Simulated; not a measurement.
# Cost against accuracy in the optics of MgH2S2 (model structure)

Aim: to see which settings the spectrum of MgH2S2 (model structure) depends on, and what each costs. The structure is a model built here, which may or may not match a known phase.

Method: DFT, PBE, plane-wave PAW, default files, scalar-relativistic, independent-particle optical response without local fields.

Report form: the programs' logs are mostly left out.

## 1. The structure

The cell holds 5 atoms: 2 S, 1 Mg and 2 H. Cell: a = 3.847 Å, b = 3.847 Å, c = 33.406 Å, α = 90.0°, β = 90.0°, γ = 59.8°. All O replaced by S in a single layer of MgH2O2. Vacuum lies along c. The height across the vacuum is the one that the program set for its solve, not the one typed.

## 2. Relaxation

Spectra hang on bond lengths, so the cell is first brought to its minimum.

This step: DFT, PBE, plane-wave PAW, default files, scalar-relativistic, relaxation.

File input.yaml:

```yaml
crystal:
  lattice:
    - [3.84733118, 0.0, 0.0]
    - [1.93641195, 3.32449484, 0.0]
    - [0.0, 0.0, 19.97103023]
  atoms:
    - { symbol: S, position: [0.0, 0.0, 0.5635477] }
    - { symbol: S, position: [0.65815421, 0.65815421, 0.4364523] }
    - { symbol: Mg, position: [0.32734111, 0.33081311, 0.5] }
    - { symbol: H, position: [0.91421383, 0.07616783, 0.62025339] }
    - { symbol: H, position: [0.58198638, 0.74394038, 0.37974661] }
  periodic: [true, true, false]
kpoints:
  mp_grid: { grid: [8, 8, 1] }
scf:
  occupations: { method: fermi_dirac, width: 0.05 }
hamiltonian:
  xc: pbe
  pseudopotentials: { kind: paw }
output:
  forces: true
  stress: true
relax:
  f_tol: 0.02
  max_steps: 50
  cell: {}
```

Started as:

```sh
> dft run input.yaml --threads 4 --pin off --max-ram 8192MiB --backend cpu --events-out ev --progress --plain --runs-dir out
```

Elapsed: 27 s, on 4 threads of INTEL XEON PLATINUM 8581C at 2.10GHz (Emerald Rapids), shared host; peak memory 0.73 GiB.

With the open boundary the program solves in a cell lengthened to 33.4 Å along the normal; volumes below are of that cell.

The steps of the relaxation:

```
step  energy less that of the first step (eV)  largest force component (eV/Å)  volume (Å³)
   1                                   0.0000                          6.7791       427.28
   2                                  -1.0028                          1.8808       437.83
   3                                  -1.0399                          1.2794       446.18
   4                                  -1.1311                          0.3085       459.77
   5                                  -1.1519                          0.1462       462.17
   6                                  -1.1528                          0.0330       462.01
   7                                  -1.1528                          0.0093       462.28
  8*                                  -1.1558                          0.0081       462.28
   9                                  -1.1559                          0.0007       462.92
 10*                                  -1.1559                          0.0007       462.92
```

Relaxation steps marked * repeat the geometry before them on a plane-wave basis chosen anew for their cell, so energy and pressure can jump there.

The run keeps the 2 symmetry operations that it works with, so distortions that break them were not tested.

```
cell as run  before  after  change
      a (Å)   3.847  4.002  +4.0 %
      b (Å)   3.847  4.002  +4.0 %
      γ (°)   59.78  59.91  +0.2 %
```

The atoms that moved most (Å, along periodic axes as changes of fractional coordinates times the final cell, across vacuum about the mean position):

```
atom      dx      dy      dz  length
  H4   0.098  -0.166   0.181   0.265
  H5   0.094  -0.169  -0.181   0.265
  S2  -0.041   0.128   0.036   0.139
  S1  -0.090   0.100  -0.036   0.139
 Mg3  -0.062   0.108   0.000   0.124
```

The relaxation ends with a largest force component of 7.2e-4 eV/Å.

## 3. Spectrum

The spectrum is a sum over vertical transitions between filled and empty bands at the fixed density, so many empty bands are needed.

This step: DFT, PBE, plane-wave PAW, default files, scalar-relativistic, independent-particle optical response without local fields.

File input.yaml:

```yaml
crystal:
  lattice:
    - [4.0019911429, -0.0044085401, 0.0]
    - [2.0104448883, 3.4603560358, 0.0]
    - [0.0, 0.0, 20.17]
  atoms:
    - { symbol: S, position: [-0.036848222, 0.0287509471, 0.5611142134] }
    - { symbol: S, position: [0.6294032649, 0.695002434, 0.4388857866] }
    - { symbol: Mg, position: [0.2962460041, 0.3619082079, 0.5] }
    - { symbol: H, position: [0.9629116764, 0.0281714055, 0.6280625811] }
    - { symbol: H, position: [0.6299828065, 0.6952425356, 0.3719374189] }
kpoints:
  mp_grid: { grid: [8, 8, 1] }
scf:
  occupations: { method: fixed }
hamiltonian:
  xc: pbe
  pseudopotentials: { kind: paw }
output:
  optics:
    e_range: [0, 12]
    de: 0.05
    sigma: 0.15
    nscf_kmesh: { grid: [12, 12, 1] }
    bands: { spectra_wanted_up_to: 12 }
```

Wall time 26 s (4 threads); peak memory 1.2 GiB.

Read-outs, printed or worked out from the files:

```
static polarisability along x                         : 1.448 Å
onset (0.5 % absorbance, or the direct gap if higher) : 3.541 eV
strongest absorbance peak                             : 6.124 eV
peak absorbance                                       : 16.21 %
least direct gap on the mesh                          : 3.541 eV
bands summed                                          : 51
spectra valid up to                                   : 16.07 eV
program's estimate of the k-sum error in Im epsilon   : 0.07 %
electrons in the f-sum                                : 13.22
```

The absorbance of the free sheet, E ∥ x or y has structure finer than the step of the table below, so its rows give means over 0.5 eV, whole bins alone (the curve runs from 0 to 12 eV). Peaks (eV: height): 6.10: 16.1, 7.35: 12.6, 8.25: 12.9, 10.35: 9.05.

Absorbance of the free sheet, E ∥ x or y against photon energy; means over each step:

```
photon energy (eV)  absorbance of the free sheet, E ∥ x or y (%)
               3.0                                        3.0e-4
               3.5                                         0.638
               4.0                                          1.12
               4.5                                          1.14
               5.0                                          3.79
               5.5                                          5.43
               6.0                                          12.2
               6.5                                          12.4
               7.0                                          9.06
               7.5                                          11.3
               8.0                                          10.2
               8.5                                          11.6
               9.0                                          9.93
               9.5                                          7.83
              10.0                                          7.07
              10.5                                          8.23
              11.0                                          6.52
              11.5                                          6.58
```

## 4. Line width, 0.2 eV

The broadening is typed; it stands in for lifetimes and for the finite mesh, and it sets peak heights.

input.yaml, as its differences from that of step 3:

```diff
@@ -22,3 +22,3 @@
     de: 0.05
-    sigma: 0.15
+    sigma: 0.2
     nscf_kmesh: { grid: [12, 12, 1] }
```

Run time: 26 s. Hardware: 4 threads; peak memory 1.2 GiB.

Read-outs, printed or worked out from the files:

```
strongest absorbance peak                           : 6.173 eV
peak absorbance                                     : 15.36 %
spectra valid up to                                 : 15.92 eV
program's estimate of the k-sum error in Im epsilon : 0.05 %
```

The absorbance of the free sheet has structure finer than the step of the table below, so its rows give means over 0.5 eV, whole bins alone (the curve runs from 0 to 12 eV). Peaks (eV: height): base run 6.10: 16.1, 7.35: 12.6, 8.25: 12.9, 10.35: 9.05; line width, 0.2 eV 6.15: 15.3, 7.40: 12.0, 8.30: 12.5, 10.35: 8.69.

The runs together. The absorbance of the free sheet by photon energy; means over each step:

```
photon energy (eV)  base run (%)  line width, 0.2 eV (%)
               2.5             0                       0
               3.0        3.0e-4                 0.00304
               3.5         0.638                   0.629
               4.0          1.12                    1.12
               4.5          1.14                    1.18
               5.0          3.79                    3.73
               5.5          5.43                    5.52
               6.0          12.2                    12.1
               6.5          12.4                    12.4
               7.0          9.06                    9.27
               7.5          11.3                    11.1
               8.0          10.2                    10.3
               8.5          11.6                    11.5
               9.0          9.93                    9.89
               9.5          7.83                    7.87
              10.0          7.07                    7.19
              10.5          8.23                    8.13
              11.0          6.52                    6.56
              11.5          6.58                    6.60
```

The static polarisability stays at 1.45 Å, the least direct gap stays at 3.54 eV, the onset stays at 3.54 eV and the strongest peak goes from 6.12 to 6.17 eV, at about the same cost.

## 5. Settings drawn wide

A setting or two is moved away from the usual value to see whether the spectrum cares.

input.yaml, as its differences from that of step 4:

```diff
@@ -14,3 +14,3 @@
 scf:
-  occupations: { method: fixed }
+  occupations: { method: tetrahedron_uncorrected }
 hamiltonian:
@@ -22,3 +22,3 @@
     de: 0.05
-    sigma: 0.2
+    sigma: 0.15
     nscf_kmesh: { grid: [12, 12, 1] }
```

Run time: 26 s. Hardware: 4 threads; peak memory 1.2 GiB; 99 s of CPU time.

Read-outs, printed or worked out from the files:

- strongest absorbance peak: 6.124 eV
- peak absorbance: 16.21 %
- spectra valid up to: 16.07 eV
- program's estimate of the k-sum error in Im epsilon: 0.07 %

The absorbance of the free sheet has structure finer than the step of the table below, so its rows give means over 0.5 eV, whole bins alone (the curve runs from 0 to 12 eV). Peaks (eV: height): base run 6.10: 16.1, 7.35: 12.6, 8.25: 12.9, 10.35: 9.05; settings drawn wide 6.10: 16.1, 7.35: 12.6, 8.25: 12.9, 10.35: 9.05.

The runs together. Table of absorbance of the free sheet by photon energy; means over each step:

```
photon energy (eV)  base run (%)  settings drawn wide (%)
               3.0        3.0e-4                   3.0e-4
               3.5         0.638                    0.638
               4.0          1.12                     1.12
               4.5          1.14                     1.14
               5.0          3.79                     3.79
               5.5          5.43                     5.43
               6.0          12.2                     12.2
               6.5          12.4                     12.4
               7.0          9.06                     9.06
               7.5          11.3                     11.3
               8.0          10.2                     10.2
               8.5          11.6                     11.6
               9.0          9.93                     9.93
               9.5          7.83                     7.83
              10.0          7.07                     7.07
              10.5          8.23                     8.23
              11.0          6.52                     6.52
              11.5          6.58                     6.58
```

The static polarisability stays at 1.45 Å, the least direct gap stays at 3.54 eV, the onset stays at 3.54 eV and the strongest peak stays at 6.12 eV, at about the same cost.

## 6. Runs side by side

Times are for 4 threads of INTEL XEON PLATINUM 8581C at 2.10GHz (Emerald Rapids), shared host. Results by setting:

```
no.                  run  strongest absorbance peak (eV)  static polarisability along x (Å)  onset (0.5 % absorbance, or the direct gap if higher) (eV)  time  memory (GiB)
  1             spectrum                           6.124                              1.448                                                       3.541  26 s           1.2
  2   line width, 0.2 eV                           6.173                              1.448                                                       3.541  26 s           1.2
  3  settings drawn wide                           6.124                              1.448                                                       3.541  26 s           1.2
```

## 7. Results

* static polarisability along x: 1.45 Å
* onset (0.5 % absorbance, or the direct gap if higher): 3.54 eV
* strongest absorbance peak: 6.12 eV
* peak absorbance: 16.2 %

**Reading.** The static polarisability changes by under 1 % in “line width, 0.2 eV” and “settings drawn wide”. Lines 0.15 eV wide carry a tail of absorption under the direct gap, past the threshold already at 3.49 eV. Excitons and phonon-assisted transitions are missing, and so are local fields; PBE gaps are as a rule too small, which pulls the onset down and the polarisability up. In the base run ε includes the program's bounded estimate of what the bands above those summed add. In the base run the cell is 20.2 Å high, and the in-plane polarisability is (ε − 1) times that height over 4π; a run in another cell uses its own height.

[Logs are printed without paths, hosts, clocks, repeated set-up lines and the standing remarks that a program may print on its own settings, such as how far it seeks lower states.]

[Hosts, paths, dates, database ids (printed as entryN), source tags and the programs' standing remarks are cut or masked in the printed files.]
